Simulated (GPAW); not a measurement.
# Local fields in the sheet polarisability of SnS2

Wanted: the sheet polarisability of SnS2, with cost.

Program: GPAW 26.7.0. Level of theory: PBE and many-body steps on it, plane waves. Results are calculated unless marked as measured.

Report form: the programs' logs are mostly left out.

The database entry behind the starting cell differs from later determinations by our own check (c about 0.5 % short), so it need not match the best structure at ambient conditions.

### Step 1. The structure

The cell holds 3 atoms: 1 Sn and 2 S. Cell: a = 3.639 Å, b = 3.639 Å, c = 13.900 Å, α = 90.0°, β = 90.0°, γ = 120.0°. It derives from SnS2. Vacuum lies along c.

As a file:

```xyz
3
Lattice="3.6390 0.0000 0.0000 -1.8195 3.1515 0.0000 0.0000 0.0000 13.9000" Properties=species:S:1:pos:R:3
Sn    0.0000    0.0000    6.9500
S     0.0000    2.1010    8.4170
S     1.8195    1.0505    5.4830
```

### Step 2. Empty states on the mesh, 15×15×1 mesh, 79 bands

This step: GPAW 26.7.0; DFT, PBE, plane waves, PAW.

The sums over transitions need many empty states on a uniform mesh; this step solves for them.

run.py reads:

```python
import json
import numpy as np
from gpaw.mpi import world
from gpaw import GPAW

calc = GPAW('gs.gpw').fixed_density(kpts={'size': (15, 15, 1), 'gamma': True},
    nbands=92,
    convergence={'bands': 79},
    update_fermi_level=True,
    txt='nscf.txt')
calc.write('full.gpw', mode='all')
res = {}
kpts = calc.get_ibz_k_points()
res['kpts'] = kpts
res['eigenvalues'] = [calc.get_eigenvalues(kpt=k) for k in range(len(kpts))]
res['n_electrons'] = calc.get_number_of_electrons()

if world.rank == 0:
    with open('result.json', 'w') as f:
        json.dump(res, f, default=lambda x: x.tolist())
```

Run with:

```
$ mpirun -n 4 gpaw python run.py
```

Elapsed: 51 s, on 4 MPI ranks of Arm Neoverse V2, shared host; peak memory 0.94 GiB; 3.4 min of CPU time.

This step gave:

```yaml
gap: 1.669 eV
k_of_the_valence_top: 0.1333, 0, 0
k_of_the_conduction_bottom: 0.4667, 0, 0
least_direct_gap: 1.927 eV
k_points_computed: 27
lowest_point_of_the_top_converged_band_above_the_valence_top: 31.00 eV
```

On this mesh the gap is 1.669 eV.

### Step 3. RPA response

The response function is computed on a frequency grid, with local fields up to the given cutoff.

This step: linear response, RPA, on PBE, plane waves, PAW.

run.py reads:

```python
import json
import numpy as np
from gpaw.mpi import world
from gpaw.response.df import DielectricFunction

df = DielectricFunction('full.gpw',
    ecut=50,
    nbands=79,
    eta=0.2,
    frequencies={'type': 'nonlinear', 'domega0': 0.05, 'omega2': 10.0},
    intraband=False,
    truncation='2D',
    txt='df.txt')
res = {'optical': {}, 'eels': []}
for d in 'x':
    y0, y = df.get_polarizability(direction=d, xc='RPA', filename=None)
    res['optical'][d] = [y0.real, y0.imag, y.real, y.imag]
res['w'] = df.get_frequencies()
for q_c in [[0.0666666667, 0, 0], [0.2, 0, 0], [0.4666666667, 0, 0], [0.8, 0, 0], [1.2, 0, 0]]:
    res['eels'].append(df.get_eels_spectrum(q_c=q_c, xc='RPA', filename=None))

if world.rank == 0:
    with open('result.json', 'w') as f:
        json.dump(res, f, default=lambda x: x.tolist())
```

Run with:

```
$ mpirun -n 4 gpaw python run.py
```

Elapsed: 69 s, on 4 MPI ranks; peak memory 1.9 GiB; 4.6 min of CPU time.

Numbers from this step:

```
static polarisability of the sheet (Å) : 3.078
the same without local fields          : 3.547
```

The static value is 3.08.

The Im polarisability of the sheet has structure finer than the step of the table below, so its rows give means over 2 eV, whole bins alone (the curve runs from 0 to 39.8 eV). Peaks (eV: height): xx, no local fields 4.2: 6.71, 5.2: 6.97; xx, local fields 4.4: 5.44, 5.4: 5.96.

RPA, broadening 0.2 eV. The Im polarisability of the sheet by photon energy; means over each step:

| photon energy (eV) | xx, no local fields (Å) | xx, local fields (Å) |
| --- | --- | --- |
| 2 | 0.513 | 0.455 |
| 4 | 4.47 | 3.71 |
| 6 | 5.17 | 4.31 |
| 8 | 2.25 | 2.14 |
| 10 | 1.45 | 1.30 |
| 12 | 0.678 | 0.644 |
| 14 | 0.407 | 0.439 |
| 16 | 0.219 | 0.302 |
| 18 | 0.135 | 0.189 |
| 20 | 0.0897 | 0.167 |
| 22 | 0.0510 | 0.128 |
| 24 | 0.0406 | 0.0958 |
| 26 | 0.0872 | 0.110 |
| 28 | 0.0791 | 0.112 |
| 30 | 0.0322 | 0.0644 |
| 32 | 0.0330 | 0.0573 |
| 34 | 0.0318 | 0.0365 |
| 36 | 0.0253 | 0.0235 |
| 38 | 0.0243 | 0.0230 |

### Step 4. RPA response, local-field cutoff (15×15×1 mesh, 79 bands, screening to 100 eV, broadening 0.2 eV)

run.py, as its differences from that of step 3:

```diff
@@ -6,3 +6,3 @@
 df = DielectricFunction('full.gpw',
-    ecut=50,
+    ecut=100,
     nbands=79,
@@ -18,3 +18,3 @@
 res['w'] = df.get_frequencies()
-for q_c in [[0.0666666667, 0, 0], [0.2, 0, 0], [0.4666666667, 0, 0], [0.8, 0, 0], [1.2, 0, 0]]:
+for q_c in [[0.4666666667, 0, 0]]:
     res['eels'].append(df.get_eels_spectrum(q_c=q_c, xc='RPA', filename=None))
```

Run with:

```
$ mpirun -n 4 gpaw python run.py
```

Wall time 46 s (4 MPI ranks); peak memory 8 GiB.

This step gave:

```yaml
static_polarisability_of_the_sheet_a: 3.019
the_same_without_local_fields: 3.547
```

The static value is 3.02.

The Im polarisability of the sheet has structure finer than the step of the table below, so its rows give means over 2 eV, whole bins alone (the curve runs from 0 to 39.8 eV). Peaks (eV: height): xx, no local fields 4.2: 6.71, 5.2: 6.97; xx, local fields 4.4: 5.18, 5.4: 5.89.

RPA, broadening 0.2 eV. Im polarisability of the sheet against photon energy; means over each step:

| photon energy (eV) | xx, no local fields (Å) | xx, local fields (Å) |
| --- | --- | --- |
| 2 | 0.513 | 0.443 |
| 4 | 4.47 | 3.50 |
| 6 | 5.17 | 4.28 |
| 8 | 2.25 | 2.28 |
| 10 | 1.45 | 1.30 |
| 12 | 0.678 | 0.644 |
| 14 | 0.407 | 0.439 |
| 16 | 0.219 | 0.303 |
| 18 | 0.135 | 0.188 |
| 20 | 0.0897 | 0.167 |
| 22 | 0.0510 | 0.126 |
| 24 | 0.0406 | 0.0940 |
| 26 | 0.0872 | 0.109 |
| 28 | 0.0791 | 0.113 |
| 30 | 0.0322 | 0.0641 |
| 32 | 0.0330 | 0.0598 |
| 34 | 0.0318 | 0.0383 |
| 36 | 0.0253 | 0.0235 |
| 38 | 0.0243 | 0.0228 |

### Step 5. RPA response, fewer bands (15×15×1 mesh, 18 bands, screening to 50 eV, broadening 0.2 eV)

run.py, as its differences from that of step 4:

```diff
@@ -6,4 +6,4 @@
 df = DielectricFunction('full.gpw',
-    ecut=100,
-    nbands=79,
+    ecut=50,
+    nbands=18,
     eta=0.2,
@@ -18,3 +18,3 @@
 res['w'] = df.get_frequencies()
-for q_c in [[0.4666666667, 0, 0]]:
+for q_c in []:
     res['eels'].append(df.get_eels_spectrum(q_c=q_c, xc='RPA', filename=None))
```

Run with:

```
$ mpirun -n 4 gpaw python run.py
```

It took 4.5 s on 4 MPI ranks; peak memory 1.3 GiB; 18 s of CPU time.

This step gave:

| Quantity | Value |
| --- | --- |
| static polarisability of the sheet (Å) | 2.897 |
| the same without local fields | 3.247 |

### Step 6. RPA response, scissors (15×15×1 mesh, 79 bands, screening to 50 eV, broadening 0.2 eV)

run.py, as its differences from that of step 5:

```diff
@@ -7,3 +7,3 @@
     ecut=50,
-    nbands=18,
+    nbands=79,
     eta=0.2,
@@ -12,2 +12,3 @@
     truncation='2D',
+    eshift=1.5,
     txt='df.txt')
```

Run with:

```
$ mpirun -n 4 gpaw python run.py
```

Elapsed: 9.7 s, on 4 MPI ranks; peak memory 1.8 GiB.

Numbers from this step:

```
static polarisability of the sheet (Å) : 2.417
the same without local fields          : 2.749
```

The static value is 2.42.

The Im polarisability of the sheet has structure finer than the step of the table below, so its rows give means over 1 eV, whole bins alone (the curve runs from 0 to 39.8 eV). Peaks (eV: height): xx, no local fields 5.8: 6.76, 6.8: 6.87; xx, local fields 5.8: 5.60, 6.8: 5.98.

RPA, broadening 0.2 eV. Im polarisability of the sheet against photon energy; means over each step:

| photon energy (eV) | xx, no local fields (Å) | xx, local fields (Å) |
| --- | --- | --- |
| 1 | 0.0277 | 0.0238 |
| 2 | 0.0689 | 0.0591 |
| 3 | 0.190 | 0.167 |
| 4 | 0.883 | 0.786 |
| 5 | 3.05 | 2.50 |
| 6 | 5.93 | 4.98 |
| 7 | 5.88 | 5.01 |
| 8 | 4.43 | 3.65 |
| 9 | 2.58 | 2.77 |
| 10 | 1.94 | 1.59 |
| 11 | 1.81 | 1.53 |
| 12 | 1.09 | 1.10 |
| 13 | 0.748 | 0.734 |
| 14 | 0.614 | 0.581 |
| 15 | 0.481 | 0.478 |
| 16 | 0.338 | 0.424 |
| 17 | 0.253 | 0.350 |
| 18 | 0.187 | 0.273 |
| 19 | 0.153 | 0.203 |
| 20 | 0.117 | 0.190 |
| 21 | 0.0990 | 0.177 |
| 22 | 0.0813 | 0.171 |
| 23 | 0.0576 | 0.153 |
| 24 | 0.0456 | 0.114 |
| 25 | 0.0463 | 0.110 |
| 26 | 0.0359 | 0.0913 |
| 27 | 0.0592 | 0.100 |
| 28 | 0.116 | 0.129 |
| 29 | 0.115 | 0.147 |
| 30 | 0.0438 | 0.0829 |
| 31 | 0.0316 | 0.0666 |
| 32 | 0.0332 | 0.0688 |
| 33 | 0.0333 | 0.0664 |
| 34 | 0.0332 | 0.0546 |
| 35 | 0.0353 | 0.0449 |
| 36 | 0.0285 | 0.0309 |
| 37 | 0.0258 | 0.0248 |
| 38 | 0.0250 | 0.0231 |
| 39 | 0.0259 | 0.0243 |

### Step 7. RPA response, q off the mesh (15×15×1 mesh, 79 bands, screening to 30 eV, broadening 0.2 eV)

run.py, as its differences from that of step 6:

```diff
@@ -6,3 +6,3 @@
 df = DielectricFunction('full.gpw',
-    ecut=50,
+    ecut=30,
     nbands=79,
@@ -12,3 +12,2 @@
     truncation='2D',
-    eshift=1.5,
     txt='df.txt')
@@ -19,3 +18,3 @@
 res['w'] = df.get_frequencies()
-for q_c in []:
+for q_c in [[0.137, 0, 0]]:
     res['eels'].append(df.get_eels_spectrum(q_c=q_c, xc='RPA', filename=None))
```

Run with:

```
$ mpirun -n 4 gpaw python run.py
```

Wall time 19 s (4 MPI ranks); peak memory 1.3 GiB.

The run stopped with an error after 19 s.

The program's words: ValueError: Requested k-point is not on the grid. Please check that your q-points of interest are commensurate with the k-point grid.

The fault put into this input: q off the mesh.

### Step 8. The runs together

Times are wall times on 4 MPI ranks of Arm Neoverse V2, shared host, good to a factor of about two.

The polarisability of a sheet is α = (ε − 1) L / 4π, with L the height of the cell, and does not depend on L.

| run | static polarisability (Å) | without local fields | time |
| --- | --- | --- | --- |
| RPA response | 3.08 | 3.55 | 69 s |
| RPA response, local-field cutoff (15×15×1 mesh, 79 bands, screening to 100 eV, broadening 0.2 eV) | 3.02 | 3.55 | 46 s |
| RPA response, fewer bands (15×15×1 mesh, 18 bands, screening to 50 eV, broadening 0.2 eV) | 2.90 | 3.25 | 4.5 s |
| RPA response, scissors (15×15×1 mesh, 79 bands, screening to 50 eV, broadening 0.2 eV) | 2.42 | 2.75 | 9.7 s |

### Step 9. What came out

| Property | Result |
| --- | --- |
| RPA response | static polarisability (Å) 3.08 |
| RPA response, local-field cutoff (15×15×1 mesh, 79 bands, screening to 100 eV, broadening 0.2 eV) | static polarisability (Å) 3.02 |
| RPA response, fewer bands (15×15×1 mesh, 18 bands, screening to 50 eV, broadening 0.2 eV) | static polarisability (Å) 2.90 |
| RPA response, scissors (15×15×1 mesh, 79 bands, screening to 50 eV, broadening 0.2 eV) | static polarisability (Å) 2.42 |

In the optical limit the electronic static polarisability (Å) is 3.08, against 3.55 without local fields. RPA response, local-field cutoff (15×15×1 mesh, 79 bands, screening to 100 eV, broadening 0.2 eV): static polarisability (Å) = 3.02. RPA response, fewer bands (15×15×1 mesh, 18 bands, screening to 50 eV, broadening 0.2 eV): static polarisability (Å) = 2.90. RPA response, scissors (15×15×1 mesh, 79 bands, screening to 50 eV, broadening 0.2 eV): static polarisability (Å) = 2.42. ε(0) converges slowly with a Γ-centred mesh, and this one is not shown settled. Unless a shift is named, the levels are those of the density functional, and only a kernel with a long-range part can bind an exciton.

[Paths, hosts, dates, memory and timing lines, banners, echoed tables and standing remarks are left out of the program output.]

[Logs are printed without paths, hosts, clocks, repeated set-up lines and the standing remarks that a program may print on its own settings, such as how far it seeks lower states.]

[Runs of the session that timed out or met a known fault of the program may be left out.]

[Hosts, paths, dates, database ids (printed as entryN), source tags and the programs' standing remarks are cut or masked in the printed files.]
